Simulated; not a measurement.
# Formation energy and levels of the hydrogen interstitial H_i (bond centre, by F) in InF3 (R-3c)

Wanted: the transition levels of a hydrogen interstitial in InF3 (R-3c), from a cell of 64 host atoms with 1 H put in.

Method: place-levels on PBEsol runs: charge-transition levels and formation energies with image-charge correction and potential alignment at the atomic sites.

## (1) Set-up

The cell holds 65 atoms: 16 In, 48 F and 1 H. Its edges and angles: a = 11.500 Å, b = 11.500 Å, c = 11.500 Å, α = 55.9°, β = 55.9°, γ = 55.9°. It derives from InF3 (space group R-3c). Nearest the centre at fractional (0.276, 0.349, 0.688): H65 at 0.00 Å, F16 at 1.02 Å, In10 at 1.06 Å, F15 at 2.30 Å, F12 at 2.30 Å, F14 at 2.37 Å, F11 at 2.37 Å, In57 at 2.98 Å.

The host's dielectric constants go in as inputs: (2.34, 2.34, 2.39) for the electrons alone, (6.02, 6.02, 6.89) with the ions, from a response run on this crystal (DFPT, PBEsol) at that run's own cell.

The cell's shortest repeat is 10.8 Å.

## (2) Charge states

Levels follow from differences of total energies between charge states, each relaxed by itself.

Each atom starts 0.05 Å or so off its site in a random direction. Forces are taken at one point at (¼, ¼, ¼). The cell holds 1 electron more than the neutral one, with a uniform background that keeps it neutral on the whole.

The sampling was tested on the host first: at the k-points planned (1x1x1 shifted 0.25 0.25 0.25) its energy lies 0.001 eV an atom from the dense-mesh value, under the bound of 0.02 eV set for this test; that bounds the host's error, not the defect's.

One of the inputs; charge, spin and start change from state to state.

Contents of qm1.relax/input.yaml:

```yaml
crystal:
  lattice:
    - [5.39353936, 3.1139614, 9.66800456]
    - [-5.39353936, 3.1139614, 9.66800456]
    - [0.0, -6.2279228, 9.66800456]
  atoms:
    - { symbol: In, position: [0.0, 0.0, 0.0] }
    - { symbol: In, position: [0.25, 0.25, 0.25] }
[... 3 atom lines left out ...]
    - { symbol: F, position: [0.375, 0.18667034, 0.06332966] }
[... 3 atom lines left out ...]
    - { symbol: In, position: [0.25, 0.25, 0.75] }
    - { symbol: F, position: [0.43667034, 0.125, 0.81332966] }
    - { symbol: F, position: [0.125, 0.31332966, 0.93667034] }
    - { symbol: F, position: [0.18667034, 0.06332966, 0.875] }
    - { symbol: F, position: [0.375, 0.18667034, 0.56332966] }
    - { symbol: F, position: [0.06332966, 0.375, 0.68667034] }
    - { symbol: F, position: [0.31332966, 0.43667034, 0.625] }
    - { symbol: In, position: [0.0, 0.5, 0.0] }
[... 1 atom line left out ...]
    - { symbol: F, position: [0.43667034, 0.625, 0.31332966] }
    - { symbol: F, position: [0.125, 0.81332966, 0.43667034] }
    - { symbol: F, position: [0.18667034, 0.56332966, 0.375] }
[... 3 atom lines left out ...]
    - { symbol: In, position: [0.0, 0.5, 0.5] }
[... 3 atom lines left out ...]
    - { symbol: F, position: [0.18667034, 0.56332966, 0.875] }
    - { symbol: F, position: [0.375, 0.68667034, 0.56332966] }
[... 5 atom lines left out ...]
    - { symbol: F, position: [0.625, 0.31332966, 0.43667034] }
[... 10 atom lines left out ...]
    - { symbol: F, position: [0.56332966, 0.375, 0.68667034] }
[... 9 atom lines left out ...]
    - { symbol: In, position: [0.5, 0.5, 0.5] }
[... 1 atom line left out ...]
    - { symbol: F, position: [0.93667034, 0.625, 0.81332966] }
[... 5 atom lines left out ...]
    - { symbol: H, position: [0.276073, 0.348927, 0.6875] }
  host:
    repeats: [2, 2, 2]
    atoms:
      - { symbol: In, position: [0.0, 0.0, 0.0] }
      - { symbol: In, position: [0.5, 0.5, 0.5] }
      # ... 6 more atoms of the perfect host
total_charge: -1
basis:
  ecutwfc: 420
  xc_grid: 2
hamiltonian:
  xc: pbesol
kpoints:
  mp_grid: { grid: [1, 1, 1], shift: [0.25, 0.25, 0.25] }
scf:
  occupations: { method: fixed }
  max_iter: 60
output:
  forces: true
  charged_corrections:
    epsilon: [2.34, 2.34, 2.39]
    static_epsilon: [6.02, 6.02, 6.89]
    defect_position: [0.276073, 0.348927, 0.6875]
relax:
  f_tol: 0.02
  max_steps: 80
  random_displacement: { amplitude: 0.05, seed: 1272 }
checkpoint:
  write: "../qm1.relax.run"
  compress: false
  write_wavefunctions: true
  write_every: 100000
```

On the command line:

```
$ dft run input.yaml --threads 4 --pin off --max-ram 7536MiB --backend cpu --events-out ev --progress --plain --runs-dir out
```

The relaxed structure is kept and the sampling changed to a 2×2×2 shifted mesh.

The run of this state that the levels use, under PBEsol:

Contents of qm1.point/input.yaml:

```yaml
crystal:
  checkpoint: "../qm1.relax.run"
  host: checkpoint
total_charge: -1
basis:
  ecutwfc: 420
  xc_grid: 2
hamiltonian:
  xc: pbesol
kpoints:
  mp_grid: { grid: [2, 2, 2], shift: [0.5, 0.5, 0.5] }
scf:
  occupations: { method: fermi_dirac, width: 0.01 }
  max_iter: 60
output:
  forces: true
  eigenvalues: true
  charged_corrections:
    epsilon: [2.34, 2.34, 2.39]
    static_epsilon: [6.02, 6.02, 6.89]
    defect_position: [0.276073, 0.348927, 0.6875]
  eigenstates: { localisation: true }
  populations: true
  band_densities: [{ bands: [v1, v1] }, { bands: [c1, c1] }]
  write_density: true
  write_potential: true
  volumetric_format: npy
checkpoint:
  read: "../qm1.relax.run"
  write: "../qm1.point.run"
  compress: false
  write_wavefunctions: false
  write_every: 100000
```

Relaxations under PBEsol at one point at (¼, ¼, ¼); times on 4 threads of Intel Xeon 6975P-C (Granite Rapids), shared host:

```tsv
charge	moment (μB)	occupations	outcome	steps	largest displacement against the far atoms (Å)	time
−1	0	fixed	converged	13	1.10	80 s
0	1	fixed	converged	17	1.92	3.3 min
+1	0	fixed	converged	19	2.05	2 min
```

Single points under PBEsol at a 2×2×2 shifted mesh; times on 4 threads of Intel Xeon 6975P-C (Granite Rapids), shared host:

```tsv
charge	moment (μB)	occupations	outcome	time
−1	0	fermi-dirac	converged	46 s
0	1	fermi-dirac	converged	84 s
+1	0	fermi-dirac	converged	35 s
```

Distances (Å) from H65 to the nearest atoms after relaxation with PBEsol:

```tsv
charge	moment (μB)	1.	2.	3.	4.	5.	6.
−1	0	F 1.04	In 2.03	In 2.72	F 2.84	F 2.92	F 2.93
0	1	F 1.16	F 1.16	F 2.52	F 2.53	In 2.84	In 2.84
+1	0	F 1.16	F 1.16	F 2.51	F 2.51	In 2.83	In 2.83
```

## (3) place-levels, PBEsol

A charged cell interacts with its images and the background, and its potential has another zero than the host's. place-levels removes the first by a point-charge model, screened by the static dielectric constant since the ions have relaxed around the charge, and the second by comparing potentials at atoms far from the defect.

The host is a run of the defect-free crystal in the same cutoffs, grids and k-points, so that basis and sampling errors cancel in part in the differences. The host is run in a cell of 8 atoms on a matching mesh. Its band edges are searched through the zone by a band path, so the gap is smaller than, or equal to, that on the mesh. Chemical potentials are energies per atom of H (H2 molecule), run with the same functional and cutoff.

Contents of levels.point.yaml:

```yaml
host:
  run: host.point.run
states: [qm1.point.run, q0_M1.point.run, qp1.point.run]
geometry_from:
  qm1.point.run: qm1.relax.run
  q0_M1.point.run: q0_M1.relax.run
  qp1.point.run: qp1.relax.run
  host.point.run: host.relax.run
chemical_potentials:
  H:
    energy: -15.609288
    dataset: "<sha256 of the dataset>"
epsilon: [2.34, 2.34, 2.39]
static_epsilon: [6.02, 6.02, 6.89]
vertical:
  - { from: qm1.point.run, to: qm1.point_neutral.run }
  - { from: qp1.point.run, to: qp1.point_neutral.run }
```

On the command line:

```
$ dft place-levels levels.point.yaml -- --threads 4 --pin off --max-ram 7536MiB
```

Numbers of over 12 decimals in the logs are rounded to 6 here.

Log:

```text
[... repeated set-up lines and file paths are left out, and long positions are rounded to six places ...]
(+1/0) 4.202 eV above the valence edge (+4.413 eV without the band-filling correction), in the conduction band
(0/-1) 5.548 eV above the valence edge (+5.481 eV without the band-filling correction), in the conduction band
formation energy of charge +1: -3.442 eV with the Fermi level at the valence edge
formation energy of charge 0: +0.760 eV with the Fermi level at the valence edge
formation energy of charge -1: +6.308 eV with the Fermi level at the valence edge
vertical -1 to 0: no energy, since no alignment is typed
  the change from vertical[0].from (qm1.point.run) to vertical[0].to (qm1.point_neutral.run): by its spins about the atoms it stands at 0.246 0.364 0.694, with an rms radius of about 2.4 Å (1.2 1.6 1.3 Å across the planes of the cell's vectors); [...]
vertical +1 to 0: no energy, since no alignment is typed
  the change from vertical[1].from (qp1.point.run) to vertical[1].to (qp1.point_neutral.run): by its potential at epsilon [2.34, 2.34, 2.39] it stands at 0.250 0.497 0.749, with an rms radius of about 5.8 Å (3.3 3.4 3.4 Å across the planes of the cell's [...]
  edges by pbesol, gap 4.173 eV; the host is sampled to repeats of 21.57 Å
  the defect's cells are sampled to repeats of 21.57 Å, like sampling
  charge +1: -126873.1812 eV with its correction of +0.308 eV, at epsilon [6.02, 6.02, 6.89], aligned at sites: -0.0254 eV, mean over 18 atomic sites at or beyond 5.39 Å from the defect at [0.2761, 0.3489, 0.6875], with +0.000000 for the charge's moments and [...]
  charge 0: +0.000 eV for its dipole among its images, +0.000 omitted
  charge -1: -126861.4716 eV with its correction of +0.262 eV, at epsilon [6.02, 6.02, 6.89], aligned at sites: +0.0715 eV, mean over 18 atomic sites at or beyond 5.39 Å from the defect at [0.2761, 0.3489, 0.6875], with +0.000000 for the charge's moments and [...]
  of states[2] (qp1.point.run): it parts from the run at its places by a charge that spreads by about 3.4 Å along one vector (1.5 Å or more is wide), by its potential at epsilon [2.34, 2.34, 2.39], taken for that of held ions (one typed too small widens it), [...]
  of states[1] (q0_M1.point.run): a band-filling correction moves a carrier to the host's band edge, which changes its energy by -0.211 eV; its displacements don't fall off away from the defect: farther atoms stand 0.052 Å off the host's places. [...]
  of states[0] (qm1.point.run): it parts from the run at its places by a charge that spreads by about 1.6 Å along one vector (1.5 Å or more is wide), by the spins about the atoms, where the cell does not tell a trapped carrier from a band state. [...]
  of vertical[0].from (qm1.point.run): its displacements don't fall off away from the defect: farther atoms stand 0.064 Å off the host's places. [...]
  of vertical[0].to (qm1.point_neutral.run): its displacements don't fall off away from the defect: farther atoms stand 0.064 Å off the host's places. [...]
  of vertical[1].from (qp1.point.run): its displacements don't fall off away from the defect: farther atoms stand 0.05 Å off the host's places. [...]
  of vertical[1].to (qp1.point_neutral.run): its displacements don't fall off away from the defect: farther atoms stand 0.05 Å off the host's places. [...]
```

Wall time 0.24 s (4 threads of Intel Xeon 6975P-C (Granite Rapids), shared host).

Levels between the charges placed, in eV above the valence top:

```tsv
	gap (eV)	(+1/0)	(0/−1)
PBEsol	4.17	4.20	5.55
```

Corrections by state:

```tsv
charge	moment (μB)	image terms and alignment (eV)	band filling (eV)	ε used	over the lowest of its charge, as the program ranks them, band filling apart (eV)
+1	0.0	0.308	-	principal values (6.02, 6.02, 6.89)	0.000
0	1.0	0.000	-0.211	-	0.000
−1	0.0	0.262	-0.144	principal values (6.02, 6.02, 6.89)	0.000
```

The charged structures listed were also run neutral, and place-levels reads from each pair, by the potential or the spins, how wide the charge is by which they differ; that can be the carrier of either run.

```tsv
charge	rms radius (Å)	spread where it is widest against the cell (Å)	wide from (Å)	reading
+1	5.8	3.41	1.54	wide
−1	2.4	1.55	1.54	wide
```

The neutral runs of these pairs need not share the spin of the lowest neutral state, and very wide values only mean spread over the cell.

From the program's caveats on the states, each cut to its opening words:

- charge +1: it parts from the run at its places by a charge that spreads by about 3.4 Å along one vector (1.5 Å or more is wide), by its potential at epsilon [2.34, 2.34, [...]
- charge +1: its displacements don't fall off away from the defect: farther atoms stand 0.05 Å off the host's places
- charge 0 (1 μB): a band-filling correction moves a carrier to the host's band edge, which changes its energy by -0.211 eV
- charge 0 (1 μB): its displacements don't fall off away from the defect: farther atoms stand 0.052 Å off the host's places
- charge 0 (1 μB): its moments are held at its close (magnetization.spin_locking), by a field of 0.256 eV a Bohr magneton, and its energy and levels are of the state that this [...]
- charge −1: it parts from the run at its places by a charge that spreads by about 1.6 Å along one vector (1.5 Å or more is wide), by the spins about the atoms, where the [...]
- charge −1: a band-filling correction moves a carrier to the host's band edge, which changes its energy by -0.144 eV
- charge −1: the host's ions (past the first shell or, of a walk that freed a part, those that it held) aren't shown at rest: they stand up to 0.373 Å off their sites, 1.48 [...]
- charge −1: its displacements don't fall off away from the defect: farther atoms stand 0.064 Å off the host's places

The host's formation energy from the elements is -2.497 eV per atom; it sets how far the chemical potentials can move.

Formation energies (eV), F-rich (Δμ(F) = 0.00 eV, Δμ(In) = -9.99 eV, Δμ(H) = 0.00 eV):

```tsv
charge	Fermi level at the valence top	at the conduction bottom
+1	-3.44	0.73
0	0.76	0.76
−1	6.31	2.13
```

Formation energies (eV), In-rich (Δμ(In) = 0.00 eV, Δμ(F) = -3.33 eV, Δμ(H) = 0.00 eV):

```tsv
charge	Fermi level at the valence top	at the conduction bottom
+1	-3.44	0.73
0	0.76	0.76
−1	6.31	2.13
```

## (4) The same at the relaxations' own k-points

The relaxations' own energies give the levels at their sampling, for comparison.

Contents of levels.relax_mesh.yaml:

```yaml
host:
  run: host.relax.run
states: [qm1.relax.run, q0_M1.relax.run, qp1.relax.run]
chemical_potentials:
  H:
    energy: -15.609288
    dataset: "<sha256 of the dataset>"
```

On the command line:

```
$ dft place-levels levels.relax_mesh.yaml -- --threads 4 --pin off --max-ram 7536MiB
```

Log:

```text
(+1/0) 4.006 eV above the valence edge, 0.166 eV under the conduction edge
(0/-1) 5.591 eV above the valence edge, in the conduction band
formation energy of charge +1: -3.441 eV with the Fermi level at the valence edge
formation energy of charge 0: +0.565 eV with the Fermi level at the valence edge
formation energy of charge -1: +6.155 eV with the Fermi level at the valence edge
  edges by pbesol, gap 4.172 eV; the host is sampled to repeats of 10.79 Å
[... the lines on each state left out ...]
```

Wall time 0.08 s (4 threads).

Levels between neighbouring charges, in eV above the valence top:

```tsv
	gap (eV)	(+1/0)	(0/−1)
one point at (¼, ¼, ¼)	4.17	4.01	5.59
a 2×2×2 shifted mesh	4.17	4.20	5.55
```

Going from one point at (¼, ¼, ¼) to a 2×2×2 shifted mesh moves formation energies against the elements by up to 0.20 eV; band-filling terms, which differ between samplings, are in these energies.

## (5) Results

| Quantity | Value |
| --- | --- |
| gap of the host | 4.17 eV (PBEsol) |
| level (plus 1/0) | 4.20 eV above the valence top, past the conduction bottom (4.41 eV above the valence top without the band-filling term) |
| level (0/minus 1) | 5.55 eV above the valence top, past the conduction bottom (5.48 eV above the valence top without the band-filling term) |
| lowest of the charges placed, just above the valence top (0.02 eV) | +1 |
| lowest of the charges placed, just below the conduction bottom (0.02 eV) | +1 |
| lowest formation energy at mid-gap of the charges run, F-rich | -1.36 eV |
| lowest formation energy at mid-gap of the charges run, In-rich | -1.36 eV |

**Reading.** Of the charges placed (−1, 0 and +1), +1 is the lowest from 0.02 eV above the valence top to 0.02 eV below the conduction bottom, a gap of 4.17 eV. Charges above +1 were not placed, so these runs say nothing of levels that involve them. States placed: +1 at 0 μB; 0 at 1 μB; −1 at 0 μB. Other spin states or structures, where not listed, weren't placed. The program finds carriers beyond a band edge of the host and adds a band-filling term at charge −1 (-0.14 eV) and 0 (-0.21 eV); steps to such a charge show no bound level, and a defect level inside a band would be read the same way. At charge −1, 0 and +1 the atom put in ends up to 2.0 Å from its starting place, so the name tells the start alone and the levels can join different sites. H is taken at its element; compounds, which aren't counted here, bound the chemical potentials and would shift these formation energies. Going from one point at (¼, ¼, ¼) to a 2×2×2 shifted mesh moves formation energies against the elements by up to 0.20 eV; band-filling terms, which differ between samplings, are in these energies. Charge −1 ran without spin polarisation alone, with filled and empty levels under 1 eV apart; a triplet, if lower, would move its levels. What this leaves open: PBEsol makes the gap too small and tends to spread out bound carriers; where a gas molecule sets a chemical potential or the host's formation energy, its binding is uncorrected; spin–orbit coupling, which can matter with heavy atoms, is left out; force components of up to 0.29 eV/Å remain in a run at the final settings.

[Logs are printed without paths, hosts, clocks, repeated set-up lines and the standing remarks that a program may print on its own settings, such as how far it seeks lower states.]

[Hosts, paths, dates, database ids (printed as entryN), source tags and the programs' standing remarks are cut or masked in the printed files.]

[Where a table of states has a column of steps, it counts the stored structures, which are thinned; the runs took as many ionic steps or more.]

[A defect's name tells the site on which it was built; relaxed atoms can leave that site.]

[For some hosts the program warned that the k-mesh of the response run may be too coarse for force constants and the static dielectric constant; such warnings are not shown here.]
